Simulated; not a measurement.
# Li2Si after a short run at 600 K: unfolded bands, part 3 of 3

Aim: the bands of Li2Si after a short run at 600 K unfolded onto the small cell's zone, to see what atomic motion does to them.

DFT, LDA, plane-wave PAW, default files, scalar-relativistic.

So far. Step 3 (Effective bands): The DOS rests on a finite mesh, so a small value at the Fermi level is uncertain. At the Fermi level the DOS is 5.67 states/eV a cell.

**4. The host crystal**

System of this step: Li2Si. The structure is trigonal, space group R-3m (No. 166). Conventional cell: a = 4.342 Å, b = 4.342 Å, c = 18.397 Å, α = 90.00°, β = 90.00°, γ = 120.00°. Nearest to Si lie 1 Si at 2.26 Å and 10 Li at 2.59 to 2.98 Å. Nearest to Li lie 4 Si at 2.64 to 2.79 Å and 4 Li at 2.83 to 2.88 Å. Li has 6 Si at 2.59 to 2.98 Å and 4 Li at 2.68 to 2.83 Å nearest. Farther neighbours are not listed.

The perfect host is the reference for the supercell.

Contents of input.yaml:

```yaml
crystal:
  lattice:
    - [2.1709694936, 1.2534098215, 6.1324290037]
    - [-2.1709694936, 1.2534098215, 6.1324290037]
    - [0.0, -2.5068196431, 6.1324290037]
  atoms:
    - { symbol: Si, position: [0.93853336, 0.93853336, 0.93853336] }
    - { symbol: Si, position: [0.06146664, 0.06146664, 0.06146664] }
    - { symbol: Li, position: [0.20504755, 0.20504755, 0.20504755] }
    - { symbol: Li, position: [0.79495245, 0.79495245, 0.79495245] }
    - { symbol: Li, position: [0.64099866, 0.64099866, 0.64099866] }
    - { symbol: Li, position: [0.35900134, 0.35900134, 0.35900134] }
kpoints:
  mp_grid: { grid: [12, 12, 12] }
  band_path:
    path:
      - [[0.0, 0.0, 0.0], [0.5, 0.5, 0.5], [0.805483, 0.194517, 0.5]]
      - [[0.5, -0.194517, 0.194517], [0.5, 0.0, 0.0], [0.0, 0.0, 0.0], [0.347258, -0.347258, 0.0]]
      - [[0.652742, 0.0, 0.347258], [0.5, 0.0, 0.5]]
    npoints: 11
scf:
  occupations: { method: fermi_dirac, width: 0.05 }
  n_extra_bands: 12
hamiltonian:
  xc: lda
  pseudopotentials: { kind: paw }
output:
  forces: true
  stress: true
  dos:
    projected: true
    de: 0.05
    e_range: [-30, 12]
    nscf_kmesh: { grid: [16, 16, 16] }
  fatbands: true
```

Command:

```console
dft run input.yaml --threads 2 --pin off --max-ram 6144MiB --backend cpu --events-out ev --progress --plain --runs-dir out
```

Numbers of over 12 decimals in the logs are rounded to 6 here.

The program printed:

```text
basis.fft_grid_basis auto: the FFT boxes are laid along the combinations [[1, 0, -1], [0, 1, -1], [0, 0, 1]] of the cell's own vectors, 4.342, 4.342 and 6.625 Å long. The dense box has 30×30×45 points. Along the cell's own vectors, as sized, it would have 45×45×45, 2.25 times as many. Of the 12 symmetry operations that the crystal satisfies within crystal.symmetry.tolerance (time reversal apart; of a slab, those that [...]
[...]
Crystal: 6 atoms, lattice volume = 100.122 Å³
Basis set: ecut = 420 eV, 1995 PW (Γ), FFT grids on a1−a3, a2−a3, a3
Bands: 22, of which v1, the nominal top of the filled ones, is band 10 counted from 1 (9 counted from 0)
Symmetry: 12 space group operations
[...]
k-points: 189 of 1728
[...]
SCF iter   1: F=—  HF=-2025.372987 eV  |F-HF|=—  |Δ(HF+E_count)|=         —  Δρ=5.09e-3  dr2=1.39e-2  ethr=1.77e-3  ⟨swp⟩=5.1  Hψ=21864  notcnv=0  defer=421
[...]
SCF iter   7: F=-2025.351613 eV  HF=-2025.351613 eV  |F-HF|=4.07e-10  |Δ(HF+E_count)|=   2.27e-8  Δρ=1.11e-6  dr2=2.66e-9  ethr=5.00e-10  ⟨swp⟩=9.5  Hψ=19729  notcnv=0
SCF 1 converged in 7 iterations: F = -2025.351613 eV  dr2 = 2.66e-9
[...]
SCF converged after 7 iterations
Free energy (F): -2025.351613 eV
[...]
Internal energy: -2025.341759 eV  (E = F + TS)
E sigma→0 (E₀):  -2025.346686 eV
Entropy (-TS):   -0.009854 eV (-1.642 meV/atom)
Fermi energy:    3.439864 eV
[...]
--- Forces (eV/Å), atoms counted from 1 ---
  atom   1  Si     0.00000000     0.00000000    -0.05406126
  atom   2  Si     0.00000000    -0.00000000     0.05406126
  atom   3  Li     0.00000000    -0.00000000     0.03119631
  atom   4  Li     0.00000000     0.00000000    -0.03119631
  atom   5  Li     0.00000000    -0.00000000     0.10116904
  atom   6  Li     0.00000000     0.00000000    -0.10116904
  max |Σ_I F_I| component: 1.16e-17 eV/Å
--- Stress (GPa, compression-positive) ---
       -1.921315       0.000000       0.000000
        0.000000      -1.921315       0.000000
        0.000000       0.000000      -2.062876
  P = ⅓ Tr σ = -1.9685 GPa (-19.685 kbar)
--- Band table (eV; the first three rows and the last of 189) ---
  k-point 0: bands = [... 6 lower, 0.0840, 2.7634, 2.7634, 4.9697, 4.9697, 5.8188, 6.1102, 6.1102, ... 8 higher]
  k-point 1: bands = [... 6 lower, 0.1284, 2.4209, 2.6359, 4.6407, 4.8454, 5.9436, 6.3497, 6.3575, ... 8 higher]
  k-point 2: bands = [... 6 lower, 0.2481, 1.7309, 2.3488, 3.9638, 4.5406, 5.9428, 7.0081, 7.0419, ... 8 higher]
  k-point 188: bands = [... 6 lower, 1.8772, 2.6157, 2.6157, 4.3326, 5.5418, 5.5418, 6.1694, 6.2058, ... 8 higher]
```

Run time: 31 s. Hardware: 2 threads of Arm Neoverse V1, shared host; peak memory 0.64 GiB.

Numbers from this step:

```yaml
free_energy: -2025.3516 eV
energy_at_zero_smearing: -2025.3467 eV
smearing_term_ts: 0.009854 eV
fermi_energy: 3.440 eV
symmetry_operations: 12
pressure: -1.969 GPa
share_of_occupied_states_in_no_projected_shell: 0.0315 of the occupied states in the window
dos_at_the_fermi_level: 1.130 states/eV/cell
```

The electronic bands at the labelled points (eV, zero at the Fermi level; # counts the bands kept):

```
          point     #3     #4     #5     #6     #7    #8    #9   #10
              Γ  -3.35  -0.67  -0.67   1.53   1.53  2.38  2.67  2.67
0.45 of the way  -2.68  -0.74  -0.74   1.81   1.81  2.16  2.60  2.60
              T  -1.56  -0.82  -0.82   0.90   2.11  2.11  2.73  2.77
0.45 of the way  -2.38  -1.71  -1.51   0.10   1.31  1.37  3.07  3.53
             H2  -3.28  -3.12  -1.84  -1.51  -0.24  2.54  3.44  4.25
     jump to H0  -3.28  -3.12  -1.84  -1.51  -0.24  2.54  3.44  4.25
0.55 of the way  -3.62  -2.56  -2.09  -0.94  -0.70  2.04  3.49  4.28
              L  -3.75  -2.28  -1.85  -1.20   0.24  1.48  2.43  3.60
0.45 of the way  -3.09  -2.43  -1.47  -0.34   0.68  2.46  2.89  3.96
              Γ  -3.35  -0.67  -0.67   1.53   1.53  2.38  2.67  2.67
0.55 of the way  -3.20  -2.43  -2.08  -0.56  -0.03  3.42  3.69  3.89
             S0  -3.22  -3.20  -2.00  -1.35  -0.39  2.69  3.08  5.00
     jump to S2  -3.22  -3.20  -2.00  -1.35  -0.39  2.69  3.08  5.00
0.45 of the way  -3.43  -2.62  -2.27  -1.20   0.50  2.34  2.90  3.61
              F  -3.53  -2.43  -2.10  -1.12   1.35  2.08  2.16  3.67
```

Of the projections kept (Si s, Si p, Li s, not projected), the largest for each band there; the rest of the weight can lie on other orbitals:

```csv
point,#3,#4,#5,#6,#7,#8,#9,#10
Γ,Si p 0.70,Si p 0.97,Si p 0.97,Si p 0.86,Si p 0.86,Li s 0.60,not projected 0.96,not projected 0.96
T,Si p 0.87,Si p 0.98,Si p 0.98,Si p 0.32,Si p 0.74,Si p 0.74,Li s 0.52,not projected 0.76
H2,Si p 0.74,Si p 0.79,Si p 0.81,Si p 0.75,Si p 0.85,not projected 0.36,not projected 0.69,not projected 0.56
H0,Si p 0.74,Si p 0.79,Si p 0.81,Si p 0.75,Si p 0.85,not projected 0.36,not projected 0.69,not projected 0.56
L,Si p 0.68,Si p 0.76,Si p 0.94,Si p 0.84,Si p 0.86,not projected 0.63,Li s 0.77,not projected 0.39
Γ,Si p 0.70,Si p 0.97,Si p 0.97,Si p 0.86,Si p 0.86,Li s 0.60,not projected 0.96,not projected 0.96
```

This run's widths, added to any smearing of the DOS itself: Gaussian 0.6 eV, Lorentzian 0.2 eV plus 0.08 an eV of depth. Intensity against binding energy, zero at the Fermi level; values in % of the maximum within 13 eV:

```
binding energy (eV)  21.2 eV  100 eV  1486.7 eV  5414.7 eV
               -1.0     2.62    2.55       1.80       1.15
               -0.5     5.59    5.62       3.41       1.86
                0.0     20.6    21.1       11.2       5.08
                0.5     40.6    41.4       21.7       9.67
                1.0     63.6    66.6       35.1       15.8
                1.5     78.0    83.3       45.5       21.6
                2.0     98.1    99.6       55.8       27.6
                2.5     85.5    77.5       42.8       21.0
                3.0     71.4    55.5       30.1       14.7
                3.5     61.3    43.4       24.5       12.7
                4.0     26.6    19.5       15.6       11.1
                4.5     15.1    13.5       20.6       19.2
                5.0     26.2    27.2       55.0       54.5
                5.5     46.5    46.8       98.9       98.9
                6.0     40.5    35.4       73.9       73.8
                6.5     22.3    17.5       35.8       35.7
                7.0     11.6    9.40       19.3       19.3
                7.5     10.3    8.90       19.1       19.2
                8.0     17.1    15.2       34.4       34.8
                8.5     36.9    32.6       75.3       76.5
                9.0     48.2    39.8       91.2       92.7
                9.5     28.5    22.0       49.8       50.5
               10.0     12.1    9.33       20.8       21.1
               10.5     5.97    4.72       10.4       10.5
```

Recipe: projected DOS times atomic cross section and asymmetry factor (unpolarised light, 90° from the beam), occupied states only, Fermi edge at 20 K, a Lorentzian width of 0.2 eV growing by 0.08 eV per eV of binding energy, and a resolution of 0.6 eV. Curves are cut 10 eV under the photon energy, above any shell that the free atom's threshold puts out of reach, or at the lower edge of the window: 10.8 eV at 21.2 eV, 10.8 eV at 100 eV, 10.8 eV at 1486.7 eV and 10.8 eV at 5414.7 eV. Matrix elements of the solid and inelastic losses aren't modelled, nor non-dipole terms, which matter above 3 keV.

How the area divides among the shells (%):

| shell | 21.2 eV | 100 eV | 1486.7 eV | 5414.7 eV |
| --- | --- | --- | --- | --- |
| Si 3s | 18.4 | 30.9 | 74.3 | 91.3 |
| Si 3p | 40.8 | 64.7 | 24.8 | 8.2 |
| Li 2s | 39.5 | 4.4 | 0.9 | 0.4 |

Cross sections used, in Mb an electron:

```
shell  21.2 eV  100 eV  1486.7 eV  5414.7 eV
Si 3s     0.13   0.076     5.3e-4     2.1e-5
Si 3p     0.15   0.070     8.8e-5     1.1e-6
Li 2s     0.47   0.018     1.1e-5     1.7e-7
```

The DOS rests on a finite mesh, so a small value at the Fermi level is uncertain. At the Fermi level the DOS is 1.13 states/eV a cell.

**5. Summary of results**

* least gap of the main run, on its meshes and path: under 0.05 eV or none
* weight of the stored levels near the edges (6 eV each way at most) held by levels of under half a state: 29 %, in 21.5 levels a point
* strongest listed peak within 13 eV of the zero, at 1486.7 eV: 5.5 eV binding, mostly Si 3s
* strongest listed peak within 13 eV of the zero, at 21.2 eV: 2.1 eV binding, mostly Si 3p

In Li2Si after a short run at 600 K, 47 % of the unfolded weight of the stored levels near the edges (6 eV each way at most) lies in levels of weight 0.8 or more, which follow one band of the small cell, and 29 % in levels under 0.5; close or degenerate levels can share a band's weight without a visible splitting, and the cell has no clear gap on its mesh. At 21.2 eV the valence spectrum has its highest listed peaks within 10.8 eV at 1.4 eV (Si 3p), 2.1 eV (Si 3p), 3.4 eV (mixed, Si 3p leading), 5.6 eV (mixed, Si 3s leading) and 9.0 eV (mixed, Li 2s leading). At 1486.7 eV the valence spectrum has its highest listed peaks within 10.8 eV at 1.4 eV (Si 3p), 2.1 eV (Si 3p), 5.5 eV (Si 3s) and 8.9 eV (Si 3s). The shell named is the one with most of the intensity, cross sections included, not always the one with most states there. In the main run, from 1486.7 eV towards hard X-rays the Si 3s share grows by 18 points, as its cross section falls more slowly with photon energy than those of the shells it gains on. The structure comes from a computed Materials Project entry, not from a measurement. Point labels of the unfolded spectra are those of the small cell's ideal zone; band tables of other cells use their own zones, and a strained cell shifts the points a little. One cell of 24 atoms and one direction of each star were sampled; over many such cells the split levels would merge into broadened bands.

[Logs are printed without paths, hosts, clocks, repeated set-up lines and the standing remarks that a program may print on its own settings, such as how far it seeks lower states.]

[Hosts, paths, dates, database ids (printed as entryN), source tags and the programs' standing remarks are cut or masked in the printed files.]

[Maps of the electrostatic potential energy from the program leave out the sawtooth potential of an applied field or a dipole correction, so their vacuum need not be flat; work functions include it.]
